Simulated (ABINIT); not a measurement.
# Rb (Im-3m): electron-phonon coupling, part 2 of 5

How strong is the electron-phonon coupling in Rb (Im-3m)?

ABINIT 10.8.3; DFT LDA, scalar-relativistic, plane waves, PseudoDojo norm-conserving pseudopotentials.

So far. Step 3 (Relaxing the cell and atoms): The volume changes by -11.6 % in this run and stands -11.6 % from the first cell. Step 4 (Ground state): The cell stands at -1.0 GPa: the relaxation ran with a smoothed and higher cutoff, and the difference is a stress of the finite basis. The relaxed cell has a = 5.379 Å (conventional setting).

The database entry behind the starting cell lists a temperature near 78 K, so it need not match the best structure at ambient conditions.

## (5) Zone-centre response

At q = 0 one unit cell holds all displacements. The response is solved for single atoms along the cell's directions, and symmetry skips those that follow from others. The crystal is treated as a metal, which screens a static field, so no field response is asked.

dfpt_gamma.abi

```

# common to the responses
getwfk_filepath "gso_WFK"
kptopt 2
nqpt 1
qpt 0.0 0.0 0.0
asr 0
chneut 0

# displacements
rfphon 1
rfatpol 1 1
rfdir 1 1 1
tolvrs 1.0d-10
prtwf 0
prtpot 1

# basis, mesh and filling
ecut 17.0
ngkpt 8 8 8
nshiftk 1
shiftk 0.0 0.0 0.0
istwfk *1
occopt 7
tsmear 0.01
nband 10
nstep 100
diemac 1000000.0
prtebands 0
prtgsr 0

# cell and atoms
acell 3*1.0 Angstrom
rprim 
    -2.689299662 2.689299662 2.689299662
    2.689299662 -2.689299662 2.689299662
    2.689299662 2.689299662 -2.689299662
ntypat 1
znucl 37
natom 1
typat 1
xred 
    0.0 0.0 0.0
pp_dirpath "./pseudo"
pseudos "Rb.upf"
```

Run with:

```console
$ OMP_NUM_THREADS=1 mpirun -n 4 abinit dfpt_gamma.abi > dfpt_gamma.log
```

Numbers of over 12 decimals in the logs are rounded to 6 here.

dfpt_gamma.abo, the main output file:

```text
[banners, grids, parts of the stress and lines that vanish by symmetry left out]
- input  file    -> dfpt_gamma.abi
- output file    -> dfpt_gamma.abo
- root for input  files -> dfpt_gammai
- root for output files -> dfpt_gammao

 Symmetries : space group Im -3 m (#229); Bravais cI (body-center cubic)
================================================================================
 Values of the parameters that define the memory need of the present run (RF).
     intxc =       0      iscf =       7    lmnmax =       6     lnmax =       6
     mgfft =      36  mpssoang =       3    mqgrid =    3001     natom =       1
  nloc_mem =       1    nspden =       1   nspinor =       1    nsppol =       1
      nsym =      48    n1xccc =    2501    ntypat =       1    occopt =       7
   xclevel =       1
-    mband =          10        mffmem =           1         mkmem =          65
-   mkqmem =          65        mk1mem =          65           mpw =        1779
      nfft =       46656          nkpt =         260
- my_mband =          10
================================================================================
================================================================================

--------------------------------------------------------------------------------
------------- Echo of variables that govern the present computation ------------
--------------------------------------------------------------------------------
-
- outvars: echo of selected default values
-   iomode0 =  0 , fftalg0 =312 , wfoptalg0 =  0
-
- outvars: echo of global parameters not present in the input file
-  max_nthreads =    1
-
 -outvars: echo values of preprocessed input variables --------
            acell      1.8897261259E+00  1.8897261259E+00  1.8897261259E+00 Bohr
              amu      8.54678000E+01
              asr           0
           chneut           0
             ecut      1.70000000E+01 Hartree
-          fftalg         312
           istwfk        1    0    0    0    1    0    0    0    0    0
                         0    0    0    0    0    0    0    0    0    0
                         0    0    0    0    0    0    0    0    0    1
                         0    0    0    1    0    0    0    0    0    0
                         0    0    0    0    0    0    0    0    0    0
                       outvar_i_n : Printing only first  50 k-points.
              ixc       -1012
              kpt      0.00000000E+00  0.00000000E+00  0.00000000E+00
                       1.25000000E-01  0.00000000E+00  0.00000000E+00
                       2.50000000E-01  0.00000000E+00  0.00000000E+00
                       3.75000000E-01  0.00000000E+00  0.00000000E+00
                       [...]
                       outvar_i_n : Printing only first  50 k-points.
           kptopt           2
         kptrlatt        8    0    0      0    8    0      0    0    8
          kptrlen      7.04188096E+01
P           mkmem          65
P          mkqmem          65
P          mk1mem          65
            natom           1
            nband          10
           nbdbuf           2
            ngfft          36      36      36
             nkpt         260
             nqpt           1
            nstep         100
             nsym          48
           ntypat           1
              occ      2.000000  2.000000  2.000000  2.000000  1.000000  0.000000
                       0.000000  0.000000  0.000000  0.000000
                       2.000000  2.000000  2.000000  2.000000  1.000000  0.000000
                       0.000000  0.000000  0.000000  0.000000
                       [...]
                       prtocc : prtvol=0, do not print more k-points.
           occopt           7
        optdriver           1
        prtebands           0
           prtgsr           0
           prtpot           1
            prtwf           0
           rfphon           1
            rprim     -2.6892996620E+00  2.6892996620E+00  2.6892996620E+00
                       2.6892996620E+00 -2.6892996620E+00  2.6892996620E+00
                       2.6892996620E+00  2.6892996620E+00 -2.6892996620E+00
          spgroup         229
           symrel      1  0  0   0  1  0   0  0  1      -1  0  0   0 -1  0   0  0 -1
                      -1 -1 -1   0  0  1   0  1  0       1  1  1   0  0 -1   0 -1  0
                       0  1  0   1  0  0  -1 -1 -1       0 -1  0  -1  0  0   1  1  1
                       0  0  1  -1 -1 -1   1  0  0       0  0 -1   1  1  1  -1  0  0
                       [...]
           tolvrs      1.00000000E-10
            typat      1
              wtk        0.00195    0.00391    0.00391    0.00391    0.00195    0.00391
                         0.00391    0.00391    0.00391    0.00391    0.00391    0.00391
                         0.00391    0.00391    0.00391    0.00391    0.00391    0.00391
                         0.00391    0.00391    0.00391    0.00391    0.00391    0.00391
                       [...]
                       outvars : Printing only first  50 k-points.
            znucl       37.00000

================================================================================

 chkinp: Checking input parameters for consistency.

================================================================================
== DATASET  1 ==================================================================
-   mpi_nproc: 4, omp_nthreads: 1 (-1 if OMP is not activated)

--- !DatasetInfo
iteration_state: {dtset: 1, }
dimensions: {natom: 1, nkpt: 260, mband: 10, nsppol: 1, nspinor: 1, nspden: 1, mpw: 1779, }
cutoff_energies: {ecut:  17.0, pawecutdg:  -1.0, }
electrons: {nelect:   9.00000000E+00, charge:   0.00000000E+00, occopt:   7.00000000E+00, tsmear:   1.00000000E-02, }
meta: {optdriver: 1, rfphon: 1, }
...

 mkfilename: getwfk from: gso_WFK

 Real(R)+Recip(G) space primitive vectors, cartesian coordinates (Bohr,Bohr^-1):
 R(1)= -5.0820398  5.0820398  5.0820398  G(1)=  0.0000000  0.0983857  0.0983857
 R(2)=  5.0820398 -5.0820398  5.0820398  G(2)=  0.0983857  0.0000000  0.0983857
 R(3)=  5.0820398  5.0820398 -5.0820398  G(3)=  0.0983857  0.0983857  0.0000000
 Unit cell volume ucvol=  5.2501799E+02 bohr^3
 Angles (23,13,12)=  1.09471221E+02  1.09471221E+02  1.09471221E+02 degrees
 setup1 : take into account q-point for computing boxcut.

 getcut: wavevector=  0.0000  0.0000  0.0000  ngfft=  36  36  36
         ecut(hartree)=     17.000   => boxcut(ratio)=   2.20351

 getcut : COMMENT -
  Note that boxcut > 2.2 ; recall that boxcut=Gcut(box)/Gcut(sphere) = 2
  is sufficient for exact treatment of convolution.
  Such a large boxcut is a waste : you could raise ecut
  e.g. ecut=   20.635613 Hartrees makes boxcut=2

--- Pseudopotential description ------------------------------------------------
- pspini: atom type   1  psp file is ./pseudo/Rb.upf

   3.09878593E+02                                ecore*ucvol(ha*bohr**3)
--------------------------------------------------------------------------------

 ==>  initialize data related to q vector <==

 The list of irreducible perturbations for this q vector is:
    1)    idir= 1    ipert=   1

================================================================================

 The perturbation idir=   2  ipert=   1 is
 symmetric of a previously calculated perturbation.
 So, its SCF calculation is not needed.

 The perturbation idir=   3  ipert=   1 is
 symmetric of a previously calculated perturbation.
 So, its SCF calculation is not needed.

--------------------------------------------------------------------------------
 Perturbation wavevector (in red.coord.)   0.000000  0.000000  0.000000
 Perturbation : displacement of atom   1   along direction   1
 Found     6 symmetries that leave the perturbation invariant.
 symkpt : the number of k-points, thanks to the symmetries,
 is reduced to    65 .

--------------------------------------------------------------------------------

--------------------------------------------------------------------------------

 dfpt_looppert : total number of electrons, from k and k+q
  fully or partially occupied states are    9.000000E+00 and    9.000000E+00.
 Initialisation of the first-order wave-functions :
  ireadwf=   0

--- !BeginCycle
iteration_state: {dtset: 1, }
solver: {iscf: 7, nstep: 100, nline: 4, wfoptalg: 0, }
tolerances: {tolvrs: 1.00E-10, }
...

     iter   2DEtotal(Ha)        deltaE(Ha) residm    vres2
-ETOT  1  0.944342     -1.483E+03 4.205E+00 6.179E+01
 ETOT  2  4.40038994235010E-02 -9.003E-01 1.070E-02 5.428E+01
 ETOT  3  3.56312658311708E-03 -4.044E-02 1.370E-04 6.377E+00
 ETOT  4 -1.12207166114331E-03 -4.685E-03 2.328E-05 3.709E-02
 ETOT  5 -1.12999296663929E-03 -7.921E-06 6.522E-07 5.145E-03
 ETOT  6 -1.13146812293508E-03 -1.475E-06 1.056E-07 8.874E-05
 ETOT  7 -1.13151729590300E-03 -4.917E-08 7.663E-10 1.020E-06
 ETOT  8 -1.13151750576890E-03 -2.099E-10 4.630E-11 3.819E-08
 ETOT  9 -1.13151753123475E-03 -2.547E-11 7.286E-13 4.287E-10
 ETOT 10 -1.13151754374030E-03 -1.251E-11 1.292E-13 4.041E-13

 At SCF step   10       vres2   =  4.04E-13 < tolvrs=  1.00E-10 =>converged.
================================================================================

 ----iterations are completed or convergence reached----

 Mean square residual over all n,k,spin=   10.727E-16; max=  12.918E-14

 Thirteen components of 2nd-order total energy (hartree) are
 1,2,3: 0th-order hamiltonian combined with 1st-order wavefunctions
     kin0=   1.00281029E+03 eigvalue=   2.04078133E+02  local=  -5.43472076E+02
 4,5,6: 1st-order hamiltonian combined with 1st and 0th-order wfs
 loc psp =  -1.11931030E+03  Hartree=   3.93409674E+02     xc=  -9.87788956E+01
 note that "loc psp" includes a xc core correction that could be resolved
 7,8,9: eventually, occupation + non-local contributions
    edocc=   1.08243345E+02     enl0=   4.17658921E+02   enl1=  -1.84858849E+03
 1-9 gives the relaxation energy (to be shifted if some occ is /=2.0)
   erelax=  -1.48394939E+03
 10,11,12 Non-relaxation  contributions : frozen-wavefunctions and Ewald
 fr.local=   5.74418749E+02 fr.nonlo=   9.24294260E+02  Ewald=   0.00000000E+00
 13,14 Frozen wf xc core corrections (1) and (2)
 frxc 1  =  -2.05532393E+02  frxc 2 =   1.90767646E+02
 Resulting in :
 2DEtotal=   -0.1131517544E-02 Ha. Also 2DEtotal=   -0.307901609268E-01 eV
    (2DErelax=   -1.4839493939E+03 Ha. 2DEnonrelax=    1.4839482624E+03 Ha)
    (  non-var. 2DEtotal :   -1.1316726653E-03 Ha)

================================================================================

 ---- first-order wavefunction calculations are completed ----

 ==> Compute Derivative Database <==

  2nd-order matrix (non-cartesian coordinates, masses not included,
   asr not included )
     j1       j2             matrix element
  dir pert dir pert     real part     imaginary part

   1    1   1    1        -0.0011316740         0.0000000000
   1    1   2    1         0.0003772247         0.0000000000
   1    1   3    1         0.0003772247         0.0000000000
   1    1   2    3         0.0000000000         0.0000000000
   1    1   3    3         0.0000000000         0.0000000000

   2    1   1    1         0.0003772247         0.0000000000
   2    1   2    1        -0.0011316740         0.0000000000
   2    1   3    1         0.0003772247         0.0000000000
   2    1   1    3         0.0000000000         0.0000000000
   2    1   3    3         0.0000000000         0.0000000000

   3    1   1    1         0.0003772247         0.0000000000
   3    1   2    1         0.0003772247         0.0000000000
   3    1   3    1        -0.0011316740         0.0000000000
   3    1   1    3         0.0000000000         0.0000000000
   3    1   2    3         0.0000000000         0.0000000000

   1    3   2    1         0.0000000000         0.0000000000
   1    3   3    1         0.0000000000         0.0000000000

   2    3   1    1         0.0000000000         0.0000000000
   2    3   3    1         0.0000000000         0.0000000000

   3    3   1    1         0.0000000000         0.0000000000
   3    3   2    1         0.0000000000         0.0000000000

  Dynamical matrix, in cartesian coordinates,
   if specified in the inputs, asr has been imposed
     j1       j2             matrix element
  dir pert dir pert     real part    imaginary part

   1    1   1    1        -0.0000146058         0.0000000000
   1    1   2    1         0.0000000000         0.0000000000
   1    1   3    1         0.0000000000         0.0000000000

   2    1   1    1         0.0000000000         0.0000000000
   2    1   2    1        -0.0000146058         0.0000000000
   2    1   3    1         0.0000000000         0.0000000000

   3    1   1    1         0.0000000000         0.0000000000
   3    1   2    1         0.0000000000         0.0000000000
   3    1   3    1        -0.0000146058         0.0000000000

  Phonon wavevector (reduced coordinates) :  0.00000  0.00000  0.00000
 Phonon energies in Hartree :
  -9.682347E-06 -9.682347E-06 -9.682347E-06
 Phonon frequencies in cm-1    :
- -2.125030E+00 -2.125030E+00 -2.125030E+00

== END DATASET(S) ==============================================================
================================================================================

 -outvars: echo values of variables after computation
            acell      1.8897261259E+00  1.8897261259E+00  1.8897261259E+00 Bohr
           etotal     -1.1315175437E-03
            fcart      0.0000000000E+00  0.0000000000E+00  0.0000000000E+00
           strten      0.0000000000E+00  0.0000000000E+00  0.0000000000E+00
================================================================================
```

It took 8.7 s on 4 MPI ranks of Arm Neoverse V2, shared host; 34 s of CPU time.

With one atom there are acoustic modes alone, which should vanish; they come out at 2.13 cm⁻¹ in size, the error that the sum rule removes later.

## (6) Phonons on a q mesh

Linear response treats each wavevector of the 4×4×4 mesh in the unit cell; the first-order potentials are kept for the electron-phonon matrix elements.

dfpt_q.abi

```
ndtset 7

# wavevectors
qpt1 0.25 0.0 0.0
qpt2 0.5 0.0 0.0
qpt3 0.25 0.25 0.0
qpt4 0.25 0.25 0.25
qpt5 -0.25 0.25 0.25
qpt6 0.5 0.5 0.25
qpt7 0.5 0.5 0.5

# displacements
getwfk_filepath "gso_WFK"
getwfq_filepath "gso_WFK"
kptopt 3
nqpt 1
rfphon 1
rfatpol 1 1
rfdir 1 1 1
tolvrs 1.0d-10
prtwf 0
prtpot 1

# basis, mesh and filling
ecut 17.0
ngkpt 8 8 8
nshiftk 1
shiftk 0.0 0.0 0.0
istwfk *1
occopt 7
tsmear 0.01
nband 10
nstep 100
diemac 1000000.0
prtebands 0
prtgsr 0

# cell and atoms
acell 3*1.0 Angstrom
rprim 
    -2.689299662 2.689299662 2.689299662
    2.689299662 -2.689299662 2.689299662
    2.689299662 2.689299662 -2.689299662
ntypat 1
znucl 37
natom 1
typat 1
xred 
    0.0 0.0 0.0
pp_dirpath "./pseudo"
pseudos "Rb.upf"
```

Run with:

```console
$ OMP_NUM_THREADS=1 mpirun -n 4 abinit dfpt_q.abi > dfpt_q.log
```

dfpt_q.abo, the main output file:

```text
[banners, grids, parts of the stress and lines that vanish by symmetry left out]
- input  file    -> dfpt_q.abi
- output file    -> dfpt_q.abo
- root for input  files -> dfpt_qi
[...]
DATASET    1 : space group Im -3 m (#229); Bravais cI (body-center cubic)
[...]
nfft =       46656          nkpt =         512
[...]
DATASET    2 : space group Im -3 m (#229); Bravais cI (body-center cubic)
[...]
nfft =       46656          nkpt =         512
[...]
DATASET    3 : space group Im -3 m (#229); Bravais cI (body-center cubic)
[...]
nfft =       46656          nkpt =         512
[...]
DATASET    4 : space group Im -3 m (#229); Bravais cI (body-center cubic)
[...]
nfft =       46656          nkpt =         512
[...]
DATASET    5 : space group Im -3 m (#229); Bravais cI (body-center cubic)
[...]
nfft =       46656          nkpt =         512
[...]
DATASET    6 : space group Im -3 m (#229); Bravais cI (body-center cubic)
[...]
nfft =       46656          nkpt =         512
[...]
DATASET    7 : space group Im -3 m (#229); Bravais cI (body-center cubic)
[...]
nfft =       46656          nkpt =         512
[...]
== DATASET  1 ==================================================================
[...]
cutoff_energies: {ecut:  17.0, pawecutdg:  -1.0, }
[...]
Perturbation : displacement of atom   1   along direction   1
[...]
-ETOT  1   1.739473     -1.579E+03 4.208E+00 1.337E+04
 ETOT  2  0.447232     -1.292E+00 3.054E-02 3.617E+03
 ETOT  3  0.294725     -1.525E-01 5.216E-04 8.321E+02
 ETOT  4  0.259879     -3.485E-02 1.892E-04 1.649E+00
 ETOT  5  0.259252     -6.267E-04 6.581E-06 2.490E-01
[...]
At SCF step   13       vres2   =  4.68E-11 < tolvrs=  1.00E-10 =>converged.
[...]
Perturbation : displacement of atom   1   along direction   2
[...]
-ETOT  1  0.971013     -1.487E+03 4.205E+00 5.987E+01
[...]
At SCF step   12       vres2   =  1.17E-11 < tolvrs=  1.00E-10 =>converged.
[...]
Phonon wavevector (reduced coordinates) :  0.25000  0.00000  0.00000
 Phonon energies in Hartree :
[...]
Phonon frequencies in cm-1    :
-  5.969700E+00  2.220431E+01  3.612591E+01
[...]
== DATASET  2 ==================================================================
[...]
cutoff_energies: {ecut:  17.0, pawecutdg:  -1.0, }
[...]
Perturbation : displacement of atom   1   along direction   1
[...]
-ETOT  1   1.528402     -1.575E+03 4.208E+00 4.224E+02
[...]
At SCF step   12       vres2   =  1.63E-11 < tolvrs=  1.00E-10 =>converged.
[...]
Perturbation : displacement of atom   1   along direction   2
[...]
-ETOT  1   1.022611     -1.491E+03 4.207E+00 5.966E+01
[...]
At SCF step   12       vres2   =  2.54E-11 < tolvrs=  1.00E-10 =>converged.
[...]
Phonon wavevector (reduced coordinates) :  0.50000  0.00000  0.00000
 Phonon energies in Hartree :
[...]
Phonon frequencies in cm-1    :
-  8.443925E+00  3.169907E+01  5.286581E+01
[...]
== DATASET  3 ==================================================================
[...]
cutoff_energies: {ecut:  17.0, pawecutdg:  -1.0, }
[...]
Perturbation : displacement of atom   1   along direction   1
[...]
-ETOT  1   1.247409     -1.530E+03 4.218E+00 2.327E+02
[...]
Perturbation : displacement of atom   1   along direction   3
[...]
-ETOT  1   1.033235     -1.491E+03 4.208E+00 6.481E+01
[...]
Phonon wavevector (reduced coordinates) :  0.25000  0.25000  0.00000
 Phonon energies in Hartree :
[...]
Phonon frequencies in cm-1    :
-  1.897082E+01  3.606842E+01  4.796591E+01
[...]
== DATASET  4 ==================================================================
[...]
cutoff_energies: {ecut:  17.0, pawecutdg:  -1.0, }
[...]
Perturbation : displacement of atom   1   along direction   1
[...]
-ETOT  1   1.237872     -1.533E+03 4.215E+00 2.727E+01
[...]
Phonon wavevector (reduced coordinates) :  0.25000  0.25000  0.25000
 Phonon energies in Hartree :
[...]
Phonon frequencies in cm-1    :
-  3.895963E+01  3.895963E+01  3.895963E+01
[...]
== DATASET  5 ==================================================================
[...]
cutoff_energies: {ecut:  17.0, pawecutdg:  -1.0, }
[...]
Perturbation : displacement of atom   1   along direction   1
[...]
-ETOT  1   1.298422     -1.533E+03 4.210E+00 9.761E+02
[...]
Phonon wavevector (reduced coordinates) : -0.25000  0.25000  0.25000
 Phonon energies in Hartree :
[...]
Phonon frequencies in cm-1    :
-  3.264584E+01  3.264584E+01  3.682272E+01
[...]
== DATASET  6 ==================================================================
[...]
cutoff_energies: {ecut:  17.0, pawecutdg:  -1.0, }
[...]
Perturbation : displacement of atom   1   along direction   1
[...]
-ETOT  1   1.473680     -1.551E+03 4.206E+00 9.068E+01
[...]
Perturbation : displacement of atom   1   along direction   3
[...]
-ETOT  1   1.256034     -1.514E+03 4.208E+00 4.710E+01
[...]
At SCF step   12       vres2   =  8.50E-11 < tolvrs=  1.00E-10 =>converged.
[...]
Phonon wavevector (reduced coordinates) :  0.50000  0.50000  0.25000
 Phonon energies in Hartree :
[...]
Phonon frequencies in cm-1    :
-  3.329498E+01  4.065357E+01  5.029362E+01
[...]
== DATASET  7 ==================================================================
[...]
cutoff_energies: {ecut:  17.0, pawecutdg:  -1.0, }
[...]
Perturbation : displacement of atom   1   along direction   1
[...]
-ETOT  1   1.513472     -1.533E+03 4.204E+00 4.919E+01
[...]
ETOT 10  0.578518      7.503E-12 1.008E-12 1.022E-10
 ETOT 11  0.578518      3.638E-12 2.862E-14 7.689E-12
 At SCF step   11       vres2   =  7.69E-12 < tolvrs=  1.00E-10 =>converged.
[...]
Phonon wavevector (reduced coordinates) :  0.50000  0.50000  0.50000
 Phonon energies in Hartree :
[...]
Phonon frequencies in cm-1    :
-  4.804659E+01  4.804659E+01  4.804659E+01
[...]
fcart7     0.0000000000E+00  0.0000000000E+00  0.0000000000E+00
       
================================================================================
```

Run time: 8.7 min. Hardware: 4 MPI ranks; 35 min of CPU time.

Numbers from this step:

```
lowest mode on the q mesh (acoustic ones at the zone centre apart) : 5.97 cm⁻¹
```

Frequencies (cm⁻¹) before the sum rule at the irreducible wavevectors but Γ, which is solved apart; negative means imaginary. Frequencies by wavevector:

```tsv
q (fractions)	star	mode 1	mode 2	mode 3
0.25 0 0	12	5.97	22.2	36.13
0.5 0 0	6	8.44	31.7	52.87
0.25 0.25 0	24	18.97	36.07	47.97
0.25 0.25 0.25	2	38.96	38.96	38.96
-0.25 0.25 0.25	6	32.65	32.65	36.82
0.5 0.5 0.25	12	33.29	40.65	50.29
0.5 0.5 0.5	1	48.05	48.05	48.05
```

(Continued in part 3 of 5.)

[Host names and launcher messages were left out of these logs when they were recorded.]

[Logs are printed without paths, hosts, clocks, repeated set-up lines and the standing remarks that a program may print on its own settings, such as how far it seeks lower states.]

[Hosts, paths, dates, database ids (printed as entryN), source tags and the programs' standing remarks are cut or masked in the printed files.]
